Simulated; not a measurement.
# B_Li (−1) in a 54-atom cell of LiF (Fm-3m), part 2 of 2

One charge state (−1) of a substitutional impurity in LiF (Fm-3m), run in a cell of 54 host atoms with 1 Li taken out and 1 B put in.

Plane-wave PAW DFT, PBEsol; relaxation and single points of a defect supercell at fixed charge in a uniform background.

So far. Step 2 (Relaxing the atoms, PBEsol): Among the atoms that came to bonding distance: B51–F32 1.31 Å (from 2.00).

## 3. Levels and charges at this geometry

Level of this step: plane-wave PAW DFT, PBEsol; single point of a charged defect supercell on the structure relaxed with PBEsol; PAW set soft_1.

Defect states can disperse in a cell of this size, so the energy is taken again at a 2×2×2 shifted mesh, on the relaxed structure. This run also reports how far each state near the gap is spread, and the spin density at the nuclei.

The sampling is now a 2×2×2 shifted mesh.

File qm1_M1.point/input.yaml:

```yaml
crystal:
  checkpoint: "../qm1_M1.relax.run"
  host: checkpoint
total_charge: -1
basis:
  ecutwfc: 420
  xc_grid: 2
hamiltonian:
  xc: pbesol
  pseudopotentials: { kind: paw, paw: { folder: soft_1 }, xc_functional: pbe }
kpoints:
  mp_grid: { grid: [2, 2, 2], shift: [0.5, 0.5, 0.5] }
magnetization:
  spin_polarized: true
  initial_magnetization: 1
  spin_locking: { lock_magnetization: hard }
scf:
  occupations: { method: fermi_dirac, width: 0.01 }
  max_iter: 60
output:
  forces: true
  eigenvalues: true
  charged_corrections:
    epsilon: 2.09
    static_epsilon: 9.46
    defect_position: [0.666667, 0.666667, 0.333333]
  eigenstates: { localisation: true }
  populations: true
  efg: {}
checkpoint:
  read: "../qm1_M1.relax.run"
  write: "../qm1_M1.point.run"
  compress: false
  write_wavefunctions: false
  write_every: 100000
```

On the command line:

```
> dft run input.yaml --threads 4 --pin off --max-ram 7536MiB --backend cpu --events-out ev --progress --plain --runs-dir out
```

Numbers of over 12 decimals in the logs are rounded to 6 here.

The program printed:

```text
[...]
crystal.checkpoint: the structure is that of <dir>, a `relax` run, at its step 43: its result, under pbesol at a charge of -1 e; 54 atoms read, 0 with a starting moment; crystal.structure_sha256 for this input is
[...]
Crystal: 54 atoms, lattice volume = 434.138 Å³
Basis set: ecut = 420 eV, 8441 PW (Γ), exchange–correlation on 120×120×120 points (8 copies of the dense FFT grid, shifted against one another)
Bands: 190, of which v1, the nominal top of the filled ones, is band 136 counted from 1 (135 counted from 0)
Symmetry: 1 space group operations
[...]
k-points: 4 of 8 (time reversal used)
[...]
Stability of the state it starts from, as read at its close in the collinear treatment: not read negative (Ritz values of 1 − χ₀K, real part plus size of imaginary part, from 1.1 to 1.3, by its mixing steps under no symmetry); [...]
Starting moments: Σ|m| = 1 μB on 54 of 54 sites; this step starts from the density that it was given
[...]
iter 1 solved again at ethr=6.96e-7 eV; its pass at ethr=3.10e-3 eV (dr2=1.89e-3 eV) is discarded
[...]
SCF iter   6: F=-27111.691708 eV  HF=-27111.691708 eV  |F-HF|=1.02e-8  |Δ(HF+E_count)|=   3.92e-8  Δρ=1.96e-6 (↑1.84e-6 ↓1.96e-6)  dr2=4.60e-8  dr2_m=3.50e-10  M=1.000 μB ∫|m|=1.052 μB  ethr=3.69e-11  ⟨swp⟩=17.0  Hψ=7594  notcnv=0
SCF 1 converged in 6 iterations: F = -27111.691708 eV  dr2 = 4.60e-8
[...]
SCF converged after 6 iterations
[...]
Magnetization: 1.0000 μB (136.0000 up, 135.0000 down)
Absolute magnetization: 1.0524 μB (∫|ρ↑−ρ↓|, with the PAW one-centre terms)
[...]
Per-site moments (μB) at R_I (Å): [(2.302922614950756e-5, 0.736205), (0.00247197, 0.810067), (2.9263272892903124e-5, 0.820065), [... 51 left out ...]
Free energy (F): -27111.691708 eV
[...]
Internal energy: -27111.691708 eV  (E = F + TS)
E sigma→0 (E₀):  -27111.691708 eV
Fermi energy:    7.205014 (↑ 7.205014, ↓ 5.629064) eV
[...]
--- Forces (eV/Å), atoms counted from 1 ---
  atom   1  Li    -0.00050512     0.00018701     0.00036012
  atom   2  F      0.00009960     0.00317999    -0.00161186
  [... 6 atoms left out ...]
  atom   9  Li    -0.00250220    -0.00393684     0.00248918
  [... 18 atoms left out ...]
  atom  28  F      0.00210310    -0.00366182     0.01588008
  [... 3 atoms left out ...]
  atom  32  F      0.00471812    -0.02378431    -0.00016031
  [... 1 atom left out ...]
  atom  34  F     -0.02057595    -0.01044016    -0.00775927
  [... 9 atoms left out ...]
  atom  44  F      0.01592599    -0.00054971    -0.00001744
  [... 1 atom left out ...]
  atom  46  F      0.00018197    -0.01282766    -0.00206956
  atom  47  Li     0.00144293    -0.00087372    -0.00311563
  [... 2 atoms left out ...]
  atom  50  F     -0.00563050    -0.00514098    -0.01654524
  atom  51  B     -0.02076764     0.00077653    -0.01658331
  [... 1 atom left out ...]
  atom  53  Li     0.00204157     0.00769015     0.00033080
  [... 1 atom left out ...]
  max |Σ_I F_I| component: 4.43e-5 eV/Å
--- PAW observables at the nuclei: V_zz in 10²¹ V/m², potentials from the cell's mean, atoms counted from 1 ---
  [... 16 lines on atoms farther from the defect left out ...]
  atom   9  Li V_zz =    -0.067378   η = 0.1499   by run symmetry: allowed
            electrostatic potential = -166.607498 V   contact ρ = 93.015674 e/Å³   contact ρ_s (e/Å³): all electrons +0.000237, valence +0.000244
  [... 36 lines on atoms farther from the defect left out ...]
  atom  28  F  V_zz =    -3.687147   η = 0.1379   by run symmetry: allowed
[...]
atom  32  F  V_zz =   -10.962913   η = 0.7219   by run symmetry: allowed
[...]
atom  34  F  V_zz =    -3.678757   η = 0.1365   by run symmetry: allowed
[...]
atom  44  F  V_zz =    -3.690742   η = 0.1384   by run symmetry: allowed
[...]
atom  46  F  V_zz =    -3.023596   η = 0.0308   by run symmetry: allowed
[...]
atom  47  Li V_zz =    -0.067768   η = 0.1409   by run symmetry: allowed
[...]
atom  50  F  V_zz =    -3.681382   η = 0.1381   by run symmetry: allowed
[...]
atom  51  B  V_zz =    +4.204515   η = 0.1569   by run symmetry: allowed
[...]
atom  53  Li V_zz =    -0.068764   η = 0.1270   by run symmetry: allowed
[...]
--- Charged-cell corrections in eV (Makov–Payne, q = -1.000 e, ε = 2.090 of the electrons, 9.460 with the ions) ---
[...]
E_corr1          = +1.314032  (monopole, q²α_M/2εL)
  F Makov-Payne    = n/a  (the rows are of the electrons' constant alone; dft place-levels tells what screens the charge)
[...]
--- Band table (eV; the first three rows and the last of 8) ---
[...]
[... further k-points left out ...]
--- Löwdin populations: 54 sites ---
  site symbol       q [e]    m [muB]
     0     Li      2.2245     0.0001
     1      F      7.7212     0.0019
  [... 6 atoms left out ...]
     8     Li      2.2232     0.0001
  [... 18 atoms left out ...]
    27      F      7.7270     0.0025
  [... 3 atoms left out ...]
    31      F      7.1638     0.0762
  [... 1 atom left out ...]
    33      F      7.7270     0.0026
  [... 9 atoms left out ...]
    43      F      7.7270     0.0025
  [... 1 atom left out ...]
    45      F      7.7319    -0.0000
    46     Li      2.2232     0.0001
  [... 2 atoms left out ...]
    49      F      7.7270     0.0026
    50      B      3.4760     0.7960
  [... 1 atom left out ...]
    52     Li      2.2232     0.0001
  [... 1 atom left out ...]
  spilling = 0.006144 (of n_electrons = 271.000000)
```

Elapsed: 46 s, on 4 threads of Arm Neoverse V2, shared host; peak memory 1.9 GiB; 2.9 min of CPU time.

Under PBEsol at a 2×2×2 shifted mesh the largest force component on this structure is 0.03 eV/Å.

From eigenstates.tsv, first k-point; energies on the run's zero. The participation number counts the atoms that a state is spread over, of 54; bands count from 0.

```tsv
spin	band	energy (eV)	occupation	participation	largest share on	share
down	129	1.154	1.00	10.2	F46	0.25
down	130	1.192	1.00	8.0	F18	0.18
down	131	1.194	1.00	9.8	F44	0.17
down	132	1.476	1.00	7.9	F32	0.16
down	133	1.530	1.00	8.5	F44	0.16
down	134	3.401	1.00	3.1	B51	0.56
down	135	7.881	0.00	3.4	B51	0.52
down	136	8.496	0.00	3.8	B51	0.48
down	137	10.563	0.00	49.1	F6	0.04
down	138	11.469	0.00	48.2	B51	0.04
down	139	11.688	0.00	43.0	F52	0.04
up	130	1.189	1.00	8.3	F18	0.17
up	131	1.193	1.00	10.2	F44	0.16
up	132	1.409	1.00	8.4	F44	0.16
up	133	1.518	1.00	8.6	F44	0.16
up	134	2.801	1.00	3.4	B51	0.53
up	135	7.011	1.00	3.4	B51	0.51
up	136	7.505	0.00	3.3	B51	0.53
up	137	10.550	0.00	49.6	F6	0.04
up	138	11.381	0.00	38.7	B51	0.07
up	139	11.624	0.00	43.9	F16	0.04
up	140	11.719	0.00	46.7	F52	0.04
```

Under PBEsol at the first k-point of a 2×2×2 shifted mesh, the highest filled state is spin up, spread over 3 of 54 atoms, and the lowest empty one, 0.49 eV above it, is spin up, spread over 3 of 54 atoms.

Löwdin populations of the atoms near the centre, and their excess over far atoms of the same element, which can also hold differences between inequivalent host sites (the log counts sites from 0):

```tsv
atom	distance from the centre (Å)	electrons	excess
F32	0.26	7.164	-0.558
B51	1.57	3.476	-
F46	2.13	7.732	0.010
F28	2.29	7.727	0.005
F34	2.30	7.727	0.005
F44	2.31	7.727	0.005
F50	2.31	7.727	0.005
Li47	2.71	2.223	-0.002
```

The largest moments in the atoms' spheres: B51 0.13, F32 0.06, F20 0.01, F26 0.01, Li21 0.01, Li37 0.01 μB.

Contact couplings A = (2/3) μ0 ge μB gN μN ρs / (2S h), for each element's most abundant magnetic isotope:

```tsv
atom	isotope	distance from the centre (Å)	contact spin density (e/Å³)	A (MHz)
F20	19F	3.58	0.356	221.7
F26	19F	3.58	0.351	219.0
F32	19F	0.26	0.0835	52.1
F14	19F	4.44	0.0539	33.6
F36	19F	4.45	0.0539	33.6
F2	19F	4.45	0.0527	32.9
F24	19F	4.45	0.0525	32.7
Li21	7Li	2.99	0.116	29.9
Li37	7Li	3.00	0.116	29.8
Li49	7Li	2.99	0.116	29.8
```

From the caveats of place-levels on the PBEsol run of this state at a 2×2×2 shifted mesh, each cut to its opening words:

- charge −1 (1 μB): its alignment with the host at atomic sites is doubtful: the cell is too small to show whether the defect's potential has decayed: take a larger one
- charge −1 (1 μB): the far atoms show a dipole or second moment of the defect's charge, for which the correction takes or leaves out 0.109 eV: further moments aren't read, and [...]

## 4. What came out

```yaml
charge: −1
total_moment: 1.00 μB, locked in the input
energy_gained_in_the_first_finished_relaxation_of_this_state_as_set_up: 4.12 eV, from the randomly displaced start
largest_displacement_from_the_ideal_sites: 1.75 Å
neighbours_of_b51: F 1.31, Li 2.24, Li 2.24, Li 2.25, Li 2.25, Li 2.27 Å
correction_by_place_levels_image_charge_and_alignment_pbesol: 0.24 eV
move_of_b51_off_its_site: 1.56 Å
highest_filled_state_at_the_first_k_point: spin up, spread over 3 of 54 atoms
lowest_empty_state_at_the_first_k_point: 0.49 eV above it, spin up, spread over 3 of 54 atoms
largest_contact_hyperfine_coupling: 222 MHz (19F, F20)
```

In words: At charge −1 the cell relaxes by 4.12 eV from its start (a figure that depends in part on that start) in its first finished relaxation; after the last one (PBEsol) atoms stand up to 1.75 Å from the ideal sites; at the first k-point the highest filled state is spread over 3 of 54 atoms and the lowest empty one lies 0.49 eV above it. place-levels (PBEsol) holds charge −1 at 1 μB, and puts (0/−1) at 6.41 eV above the valence top, with a gap of 9.06 eV. The energy fell by 4.125 eV from the randomly displaced start; against the sites as typed, F32 ends farthest off, by 1.75 Å, once the mean shift is taken out. B51 ends 1.57 Å from where it was put, so the defect's name tells the start alone. Against a neutral run at the same places, place-levels reads the difference in charge as narrow (0.94 Å where it is widest against the cell, wide from 1.20 Å); the carrier so read can be that of either run. What this leaves open: the images are only 8.5 Å apart; PBEsol makes the gap too small and tends to spread out bound carriers.

[Logs are printed without paths, hosts, clocks, repeated set-up lines and the standing remarks that a program may print on its own settings, such as how far it seeks lower states.]

[Hosts, paths, dates, database ids (printed as entryN), source tags and the programs' standing remarks are cut or masked in the printed files.]

[A defect's name tells the site on which it was built; relaxed atoms can leave that site.]

[For some hosts the program warned that the k-mesh of the response run may be too coarse for force constants and the static dielectric constant; such warnings are not shown here.]
